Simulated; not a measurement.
**MgS (F-43m): V_Mg-H, q = 0**

Wanted: the geometry of V_Mg-H at charge 0 in MgS (F-43m), and the states that it brings. We take a cell of 54 host atoms with 1 Mg taken out and 1 H put in.

Method: plane-wave PAW DFT, PBEsol; relaxation and single points of a defect supercell.

### 1. The starting structure

The cell holds 54 atoms: 26 Mg, 27 S and 1 H. Its edges and angles: a = 11.989 Å, b = 11.989 Å, c = 11.989 Å, α = 60.0°, β = 60.0°, γ = 60.0°. It derives from MgS (space group F-43m). Nearest the centre at fractional (0.333, 0.667, 0.667): H54 at 0.95 Å, S18 at 2.45 Å, S35 at 2.45 Å, S34 at 2.45 Å, S30 at 2.45 Å, Mg23 at 4.00 Å, Mg31 at 4.00 Å, Mg13 at 4.00 Å.

The host's dielectric constants go in as inputs: 4.14 for the electrons alone, 6.69 with the ions, computed on the host (DFPT, PBEsol).

The cell's shortest repeat is 12.0 Å.

The total moment is held at 1 μB.

### 2. Relaxation, PBEsol

Random displacements of about 0.08 Å break the site symmetry at the start, so that the relaxation can reach a distorted minimum if there is one. Forces are taken at one point at (¼, ¼, ¼). The electron count is odd, so at least one spin is unpaired; this run locks the moment at 1 μB.

File q0_M1.relax/input.yaml:

```yaml
crystal:
  lattice:
    - [0.0, 8.4772986, 8.4772986]
    - [8.4772986, 0.0, 8.4772986]
    - [8.4772986, 8.4772986, 0.0]
  atoms:
    - { symbol: Mg, position: [0.0, 0.0, 0.0] }
    - { symbol: S, position: [0.08333333, 0.08333333, 0.08333333] }
    - { symbol: Mg, position: [0.0, 0.0, 0.33333333] }
    - { symbol: S, position: [0.08333333, 0.08333333, 0.41666667] }
    - { symbol: Mg, position: [0.0, 0.0, 0.66666667] }
    - { symbol: S, position: [0.08333333, 0.08333333, 0.75] }
    - { symbol: Mg, position: [0.0, 0.33333333, 0.0] }
    - { symbol: S, position: [0.08333333, 0.41666667, 0.08333333] }
    - { symbol: Mg, position: [0.0, 0.33333333, 0.33333333] }
    - { symbol: S, position: [0.08333333, 0.41666667, 0.41666667] }
    - { symbol: Mg, position: [0.0, 0.33333333, 0.66666667] }
    - { symbol: S, position: [0.08333333, 0.41666667, 0.75] }
    - { symbol: Mg, position: [0.0, 0.66666667, 0.0] }
    - { symbol: S, position: [0.08333333, 0.75, 0.08333333] }
    - { symbol: Mg, position: [0.0, 0.66666667, 0.33333333] }
    - { symbol: S, position: [0.08333333, 0.75, 0.41666667] }
    - { symbol: Mg, position: [0.0, 0.66666667, 0.66666667] }
    - { symbol: S, position: [0.08333333, 0.75, 0.75] }
    - { symbol: Mg, position: [0.33333333, 0.0, 0.0] }
    - { symbol: S, position: [0.41666667, 0.08333333, 0.08333333] }
    - { symbol: Mg, position: [0.33333333, 0.0, 0.33333333] }
    - { symbol: S, position: [0.41666667, 0.08333333, 0.41666667] }
    - { symbol: Mg, position: [0.33333333, 0.0, 0.66666667] }
    - { symbol: S, position: [0.41666667, 0.08333333, 0.75] }
    - { symbol: Mg, position: [0.33333333, 0.33333333, 0.0] }
    - { symbol: S, position: [0.41666667, 0.41666667, 0.08333333] }
    - { symbol: Mg, position: [0.33333333, 0.33333333, 0.33333333] }
    - { symbol: S, position: [0.41666667, 0.41666667, 0.41666667] }
    - { symbol: Mg, position: [0.33333333, 0.33333333, 0.66666667] }
    - { symbol: S, position: [0.41666667, 0.41666667, 0.75] }
    - { symbol: Mg, position: [0.33333333, 0.66666667, 0.0] }
    - { symbol: S, position: [0.41666667, 0.75, 0.08333333] }
    - { symbol: Mg, position: [0.33333333, 0.66666667, 0.33333333] }
    - { symbol: S, position: [0.41666667, 0.75, 0.41666667] }
    - { symbol: S, position: [0.41666667, 0.75, 0.75] }
    - { symbol: Mg, position: [0.66666667, 0.0, 0.0] }
    - { symbol: S, position: [0.75, 0.08333333, 0.08333333] }
    - { symbol: Mg, position: [0.66666667, 0.0, 0.33333333] }
    - { symbol: S, position: [0.75, 0.08333333, 0.41666667] }
    - { symbol: Mg, position: [0.66666667, 0.0, 0.66666667] }
    - { symbol: S, position: [0.75, 0.08333333, 0.75] }
    - { symbol: Mg, position: [0.66666667, 0.33333333, 0.0] }
    - { symbol: S, position: [0.75, 0.41666667, 0.08333333] }
    - { symbol: Mg, position: [0.66666667, 0.33333333, 0.33333333] }
    - { symbol: S, position: [0.75, 0.41666667, 0.41666667] }
    - { symbol: Mg, position: [0.66666667, 0.33333333, 0.66666667] }
    - { symbol: S, position: [0.75, 0.41666667, 0.75] }
    - { symbol: Mg, position: [0.66666667, 0.66666667, 0.0] }
    - { symbol: S, position: [0.75, 0.75, 0.08333333] }
    - { symbol: Mg, position: [0.66666667, 0.66666667, 0.33333333] }
    - { symbol: S, position: [0.75, 0.75, 0.41666667] }
    - { symbol: Mg, position: [0.66666667, 0.66666667, 0.66666667] }
    - { symbol: S, position: [0.75, 0.75, 0.75] }
    - { symbol: H, position: [0.365588, 0.569904, 0.698921] }
  host:
    repeats: [3, 3, 3]
    atoms:
      - { symbol: Mg, position: [0.0, 0.0, 0.0] }
      - { symbol: S, position: [0.25, 0.25, 0.25] }
basis:
  ecutwfc: 420
  xc_grid: 2
hamiltonian:
  xc: pbesol
kpoints:
  mp_grid: { grid: [1, 1, 1], shift: [0.25, 0.25, 0.25] }
magnetization:
  spin_polarized: true
  initial_magnetization: 1
  spin_locking: { lock_magnetization: hard }
scf:
  occupations: { method: fixed }
  max_iter: 80
output:
  forces: true
  charged_corrections:
    epsilon: 4.14
    static_epsilon: 6.69
    defect_position: [0.333333, 0.666667, 0.666667]
relax:
  f_tol: 0.03
  max_steps: 80
  random_displacement: { amplitude: 0.08, seed: 1769 }
checkpoint:
  write: "../q0_M1.relax.run"
  compress: false
  write_wavefunctions: true
  write_every: 100000
```

On the command line:

```
> dft run input.yaml --threads 4 --pin off --max-ram 6594MiB --backend cpu --events-out ev --progress --plain --runs-dir out
```

Numbers of over 12 decimals in the logs are rounded to 6 here.

Output:

```text
[... repeated set-up lines and file paths are left out, and long positions are rounded to six places ...]
Engine: dft, aarch64-unknown-linux-gnu
Pseudopotentials: kind: paw
Pseudopotential: Mg, paw, valence charge 10, recommended cutoff 420 eV (normal), Mg.paw
Pseudopotential: S, paw, valence charge 6, recommended cutoff 420 eV (normal), S.paw
Pseudopotential: H, paw, valence charge 1, recommended cutoff 420 eV (normal), H.paw
Functional definition: PBEsol
  exchange = pbesol_x
  correlation = pbesol_c
Crystal: 54 atoms, lattice volume = 1218.435 Å³
Basis set: ecut = 420 eV, 23589 PW (Γ), exchange–correlation on 162×162×162 points (8 copies of the dense FFT grid, shifted against one another)
Bands: 266, of which v1, the nominal top of the filled ones, is band 212 counted from 1 (211 counted from 0)
Symmetry: 1 space group operations
k-points: 1
Non-local potential: Mg, projectors of the file, l = 0: 3, l = 1: 2, l = 2: 1
Non-local potential: S, projectors of the file, l = 0: 2, l = 1: 2, l = 2: 2
Non-local potential: H, projectors of the file, l = 0: 2, l = 1: 1
PAW form: soft (Blöchl's): semilocal exchange-correlation on the pseudo side does not see the compensation charge
PAW frozen core: Mg, regenerated for the run's functional, and the local potential with it (the file was generated under x = pbe(κ = 0.804, μ = 0.219515), c = pbe(β = 0.066725))
PAW frozen core: S, regenerated for the run's functional, and the local potential with it (the file was generated under x = pbe(κ = 0.804, μ = 0.219515), c = pbe(β = 0.066725))
PAW one-centre angular grid: Mg, 110 points (default); XC on 64 Gauss nodes
PAW one-centre angular grid: S, 110 points (default); XC on 64 Gauss nodes
PAW one-centre angular grid: H, 110 points (default); XC on 64 Gauss nodes
Initial density: superposition of atomic densities (chi_scale 0.1, normalization cell, long waves kept (reshape's long-wave potential 0.18 eV rms))
Starting moments: Σ|m| = 1 μB on 54 of 54 sites
Initial wavefunctions: pseudopotential atomic-orbital guess
Functional: x = pbesol(κ = 0.804, μ = 0.123457), c = pbesol(β = 0.046)
SCF iter   1: F=—  HF=-73693.921445 eV  |F-HF|=—  |Δ(HF+E_count)|=         —  Δρ=1.98e-2 (↑1.74e-2 ↓1.98e-2)  dr2=1.85e1  dr2_m=1.42e-1  M=1.000 μB ∫|m|=1.039 μB  β_m=0.30  ethr=3.10e-3  ⟨swp⟩=5.0  Hψ=1786  notcnv=0  defer=100
preconditioner: auto → Resta (q_TF=auto, 2.287 Å⁻¹)  ε∞=3.5  [insulator: Δε(μ)=0.149 eV  Ē_g=9.866 eV  n_scr=258 (ndim 8)  ℏωp=15.6 eV  f_vac=0.000  ε∞_Penn≈3.5]
spin=Collinear: Resta preconditioning applied to the charge; magnetization (m = ρ↑ − ρ↓) channel mixes plain (no charge-response kernel on spin).
SCF iter   2: F=—  HF=-73691.288652 eV  |F-HF|=—  |Δ(HF+E_count)|=    2.63e0  Δρ=1.47e-2 (↑1.23e-2 ↓1.47e-2)  dr2=1.02e1  dr2_m=1.23e-1  M=1.000 μB ∫|m|=1.044 μB  β_m=0.55  ethr=3.10e-3  ⟨swp⟩=2.0  Hψ=577  notcnv=0  defer=100
SCF iter   3: F=—  HF=-73690.370000 eV  |F-HF|=—  |Δ(HF+E_count)|=   9.19e-1  Δρ=1.07e-2 (↑5.57e-3 ↓1.07e-2)  dr2=5.63e0  dr2_m=1.91e-1  M=1.000 μB ∫|m|=1.092 μB  β_m=0.56  ethr=2.40e-3  ⟨swp⟩=3.0  Hψ=632  notcnv=0  defer=105
SCF iter   4: F=—  HF=-73689.850136 eV  |F-HF|=—  |Δ(HF+E_count)|=   5.20e-1  Δρ=6.64e-3 (↑1.75e-3 ↓6.64e-3)  dr2=1.88e0  dr2_m=1.06e-1  M=1.000 μB ∫|m|=1.098 μB  β_m=0.72  ethr=1.33e-3  ⟨swp⟩=2.0  Hψ=572  notcnv=0  defer=105
SCF iter   5: F=—  HF=-73689.680514 eV  |F-HF|=—  |Δ(HF+E_count)|=   1.70e-1  Δρ=5.00e-3 (↑8.71e-4 ↓5.00e-3)  dr2=1.06e0  dr2_m=6.61e-2  M=1.000 μB ∫|m|=1.084 μB  β_m=0.65  ethr=4.45e-4  ⟨swp⟩=2.0  Hψ=617  notcnv=0  defer=105
SCF iter   6: F=—  HF=-73689.597639 eV  |F-HF|=—  |Δ(HF+E_count)|=   8.29e-2  Δρ=2.60e-3 (↑4.58e-4 ↓2.60e-3)  dr2=2.52e-1  dr2_m=1.98e-2  M=1.000 μB ∫|m|=1.075 μB  β_m=0.75  ethr=2.50e-4  ⟨swp⟩=2.0  Hψ=509  notcnv=0  defer=105
SCF iter   7: F=—  HF=-73689.660652 eV  |F-HF|=—  |Δ(HF+E_count)|=   6.30e-2  Δρ=6.02e-3 (↑2.49e-4 ↓6.02e-3)  dr2=1.41e0  dr2_m=9.84e-2  M=1.000 μB ∫|m|=1.088 μB  β_m=0.58  ethr=5.96e-5  ⟨swp⟩=3.0  Hψ=614  notcnv=0  defer=105  recentre
SCF iter   8: F=—  HF=-73689.603015 eV  |F-HF|=—  |Δ(HF+E_count)|=   5.76e-2  Δρ=2.06e-3 (↑1.17e-4 ↓2.06e-3)  dr2=1.72e-1  dr2_m=1.18e-2  M=1.000 μB ∫|m|=1.075 μB  β_m=0.58  ethr=5.96e-5  ⟨swp⟩=2.0  Hψ=602  notcnv=0  defer=105
SCF iter   9: F=—  HF=-73689.602668 eV  |F-HF|=—  |Δ(HF+E_count)|=   3.47e-4  Δρ=3.68e-3 (↑8.22e-5 ↓3.68e-3)  dr2=5.16e-1  dr2_m=3.78e-2  M=1.000 μB ∫|m|=1.071 μB  β_m=0.79  ethr=4.06e-5  ⟨swp⟩=2.0  Hψ=652  notcnv=0  defer=105  recentre
SCF iter  10: F=—  HF=-73689.598981 eV  |F-HF|=—  |Δ(HF+E_count)|=   3.69e-3  Δρ=1.63e-3 (↑7.40e-5 ↓1.63e-3)  dr2=1.04e-1  dr2_m=7.47e-3  M=1.000 μB ∫|m|=1.075 μB  β_m=0.62  ethr=4.06e-5  ⟨swp⟩=2.0  Hψ=517  notcnv=0  defer=98
SCF iter  11: F=—  HF=-73689.597055 eV  |F-HF|=—  |Δ(HF+E_count)|=   1.93e-3  Δρ=1.20e-3 (↑2.30e-5 ↓1.20e-3)  dr2=5.52e-2  dr2_m=4.03e-3  M=1.000 μB ∫|m|=1.073 μB  β_m=0.81  ethr=2.46e-5  ⟨swp⟩=1.0  Hψ=434  notcnv=0  defer=98
SCF iter  12: F=—  HF=-73689.596284 eV  |F-HF|=—  |Δ(HF+E_count)|=   7.72e-4  Δρ=7.98e-4 (↑1.28e-5 ↓7.98e-4)  dr2=2.33e-2  dr2_m=1.77e-3  M=1.000 μB ∫|m|=1.070 μB  β_m=0.65  ethr=1.31e-5  ⟨swp⟩=1.5  Hψ=435  notcnv=0  defer=98
SCF iter  13: F=—  HF=-73689.595829 eV  |F-HF|=—  |Δ(HF+E_count)|=   4.54e-4  Δρ=1.04e-4 (↑9.07e-6 ↓1.04e-4)  dr2=3.63e-4  dr2_m=3.02e-5  M=1.000 μB ∫|m|=1.070 μB  β_m=0.69  ethr=5.51e-6  ⟨swp⟩=1.0  Hψ=434  notcnv=0  defer=98
SCF iter  14: F=—  HF=-73689.596395 eV  |F-HF|=—  |Δ(HF+E_count)|=   5.66e-4  Δρ=2.81e-4 (↑5.39e-6 ↓2.81e-4)  dr2=3.03e-3  dr2_m=2.19e-4  M=1.000 μB ∫|m|=1.070 μB  β_m=0.69  ethr=8.59e-8  ⟨swp⟩=2.0  Hψ=518  notcnv=0  defer=98
SCF iter  15: F=—  HF=-73689.596348 eV  |F-HF|=—  |Δ(HF+E_count)|=   4.65e-5  Δρ=2.11e-5 (↑2.16e-6 ↓2.11e-5)  dr2=1.53e-5  dr2_m=1.23e-6  M=1.000 μB ∫|m|=1.070 μB  β_m=0.70  ethr=5.32e-9  ⟨swp⟩=2.5  Hψ=1273  notcnv=0
SCF iter  16: F=—  HF=-73689.596348 eV  |F-HF|=—  |Δ(HF+E_count)|=   2.03e-7  Δρ=1.00e-5 (↑8.03e-7 ↓1.00e-5)  dr2=3.60e-6  dr2_m=2.80e-7  M=1.000 μB ∫|m|=1.070 μB  β_m=0.78  ethr=3.62e-9  ⟨swp⟩=2.5  Hψ=920  notcnv=0
SCF iter  17: F=—  HF=-73689.596348 eV  |F-HF|=—  |Δ(HF+E_count)|=  3.20e-10  Δρ=8.56e-6 (↑3.33e-7 ↓8.56e-6)  dr2=2.74e-6  dr2_m=2.04e-7  M=1.000 μB ∫|m|=1.070 μB  β_m=0.54  ethr=8.51e-10  ⟨swp⟩=2.0  Hψ=938  notcnv=0
SCF iter  18: F=-73689.596348 eV  HF=-73689.596348 eV  |F-HF|=6.36e-9  |Δ(HF+E_count)|=   4.80e-8  Δρ=4.88e-7 (↑1.35e-7 ↓4.88e-7)  dr2=9.65e-9  dr2_m=6.59e-10  M=1.000 μB ∫|m|=1.070 μB  ethr=6.48e-10  ⟨swp⟩=1.5  Hψ=623  notcnv=0
SCF 1 converged in 18 iterations: F = -73689.596348 eV  dr2 = 9.65e-9
[...]
relax step   3: F+E_penalty+E_count = -73691.25888212 eV  Δ(F+E_penalty+E_count) = -2.797e-1 eV  max|allowed force component| = 4.366e-1 eV/Å  Δτ_max = 0.1963 Å  (12 SCF iters, dr2 threshold 4.97e-5 eV, accepted)
relax step   4: F+E_penalty+E_count = -73691.27361042 eV  Δ(F+E_penalty+E_count) = -1.473e-2 eV  max|allowed force component| = 1.708e-1 eV/Å  Δτ_max = 0.1558 Å  (10 SCF iters, dr2 threshold 4.27e-5 eV, accepted)
relax step   5: F+E_penalty+E_count = -73691.28512164 eV  Δ(F+E_penalty+E_count) = -1.151e-2 eV  max|allowed force component| = 6.176e-2 eV/Å  Δτ_max = 0.0941 Å  (10 SCF iters, dr2 threshold 4.47e-6 eV, accepted)
relax step   6: F+E_penalty+E_count = -73691.29027211 eV  Δ(F+E_penalty+E_count) = -5.150e-3 eV  max|allowed force component| = 5.560e-2 eV/Å  Δτ_max = 0.0550 Å  (9 SCF iters, accepted)
relax step   7: F+E_penalty+E_count = -73691.28917174 eV  Δ(F+E_penalty+E_count) = +1.100e-3 eV  max|allowed force component| = 4.747e-2 eV/Å  Δτ_max = 0.0599 Å  (13 SCF iters, rejected (line search))
relax step   8: F+E_penalty+E_count = -73691.29226380 eV  Δ(F+E_penalty+E_count) = -1.992e-3 eV  max|allowed force component| = 9.704e-3 eV/Å  Δτ_max = 0.0293 Å  (8 SCF iters, accepted)
SCF iter   1: F=—  HF=-73691.292121 eV  |F-HF|=—  |Δ(HF+E_count)|=         —  Δρ=6.20e-4 (↑3.26e-4 ↓6.20e-4)  dr2=1.15e-2  dr2_m=9.63e-4  M=1.000 μB ∫|m|=1.090 μB  β_m=0.30  ethr=3.60e-5  ⟨swp⟩=5.0  Hψ=944  notcnv=0  defer=104
SCF iter   2: F=—  HF=-73691.292454 eV  |F-HF|=—  |Δ(HF+E_count)|=   3.32e-4  Δρ=6.21e-4 (↑2.40e-4 ↓6.21e-4)  dr2=1.39e-2  dr2_m=9.00e-4  M=1.000 μB ∫|m|=1.089 μB  β_m=0.30  ethr=2.71e-6  ⟨swp⟩=2.0  Hψ=572  notcnv=0  defer=104
SCF iter   3: F=—  HF=-73691.292019 eV  |F-HF|=—  |Δ(HF+E_count)|=   4.35e-4  Δρ=3.09e-4 (↑2.02e-4 ↓3.09e-4)  dr2=2.25e-3  dr2_m=2.30e-4  M=1.000 μB ∫|m|=1.090 μB  β_m=0.33  ethr=2.71e-6  ⟨swp⟩=1.5  Hψ=435  notcnv=0  defer=103
SCF iter   4: F=—  HF=-73691.292146 eV  |F-HF|=—  |Δ(HF+E_count)|=   1.28e-4  Δρ=1.05e-4 (↑7.81e-5 ↓1.05e-4)  dr2=2.26e-4  dr2_m=2.75e-5  M=1.000 μB ∫|m|=1.090 μB  β_m=0.53  ethr=5.31e-7  ⟨swp⟩=2.0  Hψ=605  notcnv=0  defer=100
SCF iter   5: F=—  HF=-73691.292199 eV  |F-HF|=—  |Δ(HF+E_count)|=   5.31e-5  Δρ=2.40e-5 (↑1.21e-5 ↓2.40e-5)  dr2=2.39e-5  dr2_m=1.49e-6  M=1.000 μB ∫|m|=1.090 μB  β_m=0.61  ethr=5.34e-8  ⟨swp⟩=2.0  Hψ=673  notcnv=0  defer=100
SCF iter   6: F=—  HF=-73691.292742 eV  |F-HF|=—  |Δ(HF+E_count)|=   5.43e-4  Δρ=4.48e-6 (↑3.46e-6 ↓4.48e-6)  dr2=9.54e-7  dr2_m=3.96e-8  M=1.000 μB ∫|m|=1.090 μB  β_m=0.75  ethr=5.66e-9  ⟨swp⟩=2.0  Hψ=604  notcnv=0  defer=100
SCF iter   7: F=—  HF=-73691.292742 eV  |F-HF|=—  |Δ(HF+E_count)|=   3.65e-7  Δρ=2.08e-6 (↑8.50e-7 ↓2.08e-6)  dr2=2.02e-7  dr2_m=9.68e-9  M=1.000 μB ∫|m|=1.090 μB  β_m=0.78  ethr=2.25e-10  ⟨swp⟩=2.0  Hψ=673  notcnv=0  defer=100
iter 8 did not close the SCF: its close was put off for a magnetic moment that had not settled (scf_convergence_deferred on its scf_iter line)
SCF iter   8: F=-73691.292742 eV  HF=-73691.292742 eV  |F-HF|=2.91e-11  |Δ(HF+E_count)|=   2.98e-8  Δρ=4.59e-7 (↑2.79e-7 ↓4.59e-7)  dr2=1.01e-8  dr2_m=4.73e-10  M=1.000 μB ∫|m|=1.090 μB  β_m=0.89  ethr=2.36e-11  ⟨swp⟩=3.0  Hψ=1351  notcnv=0
SCF iter   9: F=-73691.292742 eV  HF=-73691.292742 eV  |F-HF|=4.95e-10  |Δ(HF+E_count)|=   4.69e-9  Δρ=1.58e-7 (↑7.90e-8 ↓1.58e-7)  dr2=1.41e-9  dr2_m=5.61e-11  M=1.000 μB ∫|m|=1.090 μB  ethr=2.40e-12  ⟨swp⟩=1.0  Hψ=1187  notcnv=0
SCF 9 converged in 9 iterations: F = -73691.292742 eV  dr2 = 1.41e-9
relax step   9: F+E_penalty+E_count = -73691.29274228 eV  Δ(F+E_penalty+E_count) = -4.785e-4 eV  max|allowed force component| = 1.388e-2 eV/Å  Δτ_max = 0.0392 Å  (9 SCF iters, accepted)
NSCF: frozen V_eff on 1 k-points
the band table was solved once a step of the walk had ended and its energy, with any forces and stress, was formed, with the checks that follow a solve (2399 applications of the Hamiltonian). They found nothing against the state; [...]
SCF converged after 9 iterations
Stability checked in part: among states of this total moment the steps that led to this state did not find it unstable. No probe was made; neither looks for a lower state of another moment (fixed_total_moment; see scf.lower_state_search)
Magnetization: 1.0000 μB (212.0000 up, 211.0000 down)
Absolute magnetization: 1.0881 μB (∫|ρ↑−ρ↓|, with the PAW one-centre terms)
Spin contamination: 0.0023 ħ² per cell (⟨S²⟩ above its minimum at these occupations)
Per-site moments (μB) at R_I (Å): [(5.275179416117179e-6, 1.007623), (0.00022013, 1.006751), (1.1398122240696464e-5, 1.007646), [... 51 left out ...]
Free energy (F): -73691.292742 eV
Harris-Foulkes:  -73691.292742 eV  (|F-HF|=4.95e-10)
Internal energy: -73691.292742 eV  (E = F + TS)
E sigma→0 (E₀):  -73691.292742 eV
Fermi energy:    3.371638 (↑ 3.242660, ↓ 3.371638) eV
--- Per-component energies (eV) ---
  E_band       = -9654.229965
  E_kinetic    = 4900.654282
  E_local      = -49775.145355  (includes V_loc(G=0)·N_el)
  E_nonlocal   = 3265.123597
  E_hartree    = 18071.329014
  E_xc         = -3368.033362
  E_vxc        = -3361.376013  (∫ρ·V_xc dr)
  E_paw        = -23084.335824  (= ΣΔE_a)
  E_vpaw       = -826.143233  (= ΣTr[D̂ρ^β])
  E_aug_tail   = -0.001144  (compensation charges beyond the density's cutoff)
  E_ewald      = -23704.087001
  E_core_change = 3.203050  (= ΣΔE_core)
  E_smearing   = -0.000000  (= −TS)
  E_closure    = -0.000000  (closes the sum)
  Σ components = -73691.292742   (vs F -73691.292742, Δ=0.00e0)
--- Forces (eV/Å), atoms counted from 1 ---
  atom   1  Mg     0.00341970    -0.00099510    -0.00202422
  atom   2  S     -0.00114580     0.00180030     0.00136146
  [... 2 atoms left out ...]
  atom   5  Mg    -0.00347469    -0.00241864    -0.00398404
  [... 7 atoms left out ...]
  atom  13  Mg     0.00471882    -0.00906527    -0.00551862
  [... 4 atoms left out ...]
  atom  18  S     -0.00395392     0.00349091     0.00218563
  [... 4 atoms left out ...]
  atom  23  Mg     0.00488151    -0.01387731     0.00783351
  [... 6 atoms left out ...]
  atom  30  S     -0.00251798     0.00111915    -0.00347354
  atom  31  Mg     0.00413475     0.00587744    -0.00383667
  [... 2 atoms left out ...]
  atom  34  S     -0.00215734     0.00007300     0.00544988
  atom  35  S      0.00987778     0.01132804     0.00426883
  [... 16 atoms left out ...]
  atom  52  Mg    -0.01340758    -0.00108595    -0.00088718
  [... 1 atom left out ...]
  atom  54  H     -0.00024160    -0.00607674     0.00122110
  max |Σ_I F_I| component: 3.90e-6 eV/Å
--- Band table (eV) ---
  k-point 0 ↑: bands = ["-70.6762", "-70.6195", "-70.6179", "-70.5101", [... 258 left out ...] "10.4967", "10.6088", "10.6154", "10.6521"]
  k-point 0 ↓: bands = ["-70.6762", "-70.6194", "-70.6178", "-70.5103", [... 258 left out ...] "10.5072", "10.6164", "10.6242", "10.6609"]
--- Relaxed structure (9 steps of the walk, 8 accepted, 0 SCFs on fresh bases) ---
  F+E_penalty+E_count = -73691.29274228 eV   max|allowed force component| = 1.388e-2 eV/Å
  atoms:
    - { symbol: Mg, position: [0.000341, 0.001097, -0.001576] }
    - { symbol: S, position: [0.082842, 0.085346, 0.082332] }
    [... 2 atoms left out ...]
    - { symbol: Mg, position: [0.000890, 0.001616, 0.665528] }
    [... 7 atoms left out ...]
    - { symbol: Mg, position: [0.002443, 0.667505, 0.000361] }
    [... 4 atoms left out ...]
    - { symbol: S, position: [0.066039, 0.754948, 0.753493] }
    [... 4 atoms left out ...]
    - { symbol: Mg, position: [0.335640, -0.012454, 0.668488] }
    [... 6 atoms left out ...]
    - { symbol: S, position: [0.422817, 0.401531, 0.755966] }
    - { symbol: Mg, position: [0.336028, 0.671688, -0.014189] }
    [... 2 atoms left out ...]
    - { symbol: S, position: [0.419511, 0.754368, 0.401851] }
    - { symbol: S, position: [0.408425, 0.742167, 0.741188] }
    [... 16 atoms left out ...]
    - { symbol: Mg, position: [0.652929, 0.671669, 0.669024] }
    [... 1 atom left out ...]
    - { symbol: H, position: [0.384462, 0.540678, 0.717331] }
```

Elapsed: 4.1 min, on 4 threads of Arm Neoverse V2, shared host; peak memory 3.4 GiB.

The steps of the relaxation:

```csv
step,energy less that of the first step (eV),largest force component (eV/Å)
1,0.0000,1.8854
2,-1.3829,0.8920
3,-1.6625,0.4366
4,-1.6773,0.1708
5,-1.6888,0.0618
6,-1.6939,0.0556
7,-1.6928,0.0475
8,-1.6959,0.0097
9,-1.6964,0.0139
```

Relaxation step 7 was tried and not accepted.

The atoms that moved most (Å, from the sites as typed, ahead of the random displacement, the mean shift of all atoms taken out):

```
atom      dx      dy      dz  length
 H54  -0.089   0.328  -0.087   0.350
 S35  -0.138  -0.133  -0.136   0.235
 S18   0.075  -0.106  -0.104   0.166
 S30  -0.075   0.114  -0.075   0.156
 S34  -0.085  -0.090   0.062   0.139
Mg31  -0.075  -0.086   0.066   0.132
Mg23  -0.087   0.046  -0.085   0.130
Mg52   0.066  -0.085  -0.073   0.130
```

The largest force component ends at 0.0139 eV/Å, within the tolerance of 0.03 eV/Å. The energy fell by 1.70 eV, counted from the randomly displaced start.

The atoms nearest to the centre after the run:

```
atom  distance (Å)
 H54         1.247
 S35         2.204
 S34         2.592
 S30         2.595
 S18         2.617
Mg23         3.872
Mg31         3.873
Mg52         3.876
```

Neighbours of the added atoms: H54: S30 1.37, S35 2.73, Mg46 3.10 Å.

(Continued in part 2 of 2.)

[Logs are printed without paths, hosts, clocks, repeated set-up lines and the standing remarks that a program may print on its own settings, such as how far it seeks lower states.]

[Hosts, paths, dates, database ids (printed as entryN), source tags and the programs' standing remarks are cut or masked in the printed files.]

[A defect's name tells the site on which it was built; relaxed atoms can leave that site.]

[For some hosts the program warned that the k-mesh of the response run may be too coarse for force constants and the static dielectric constant; such warnings are not shown here.]
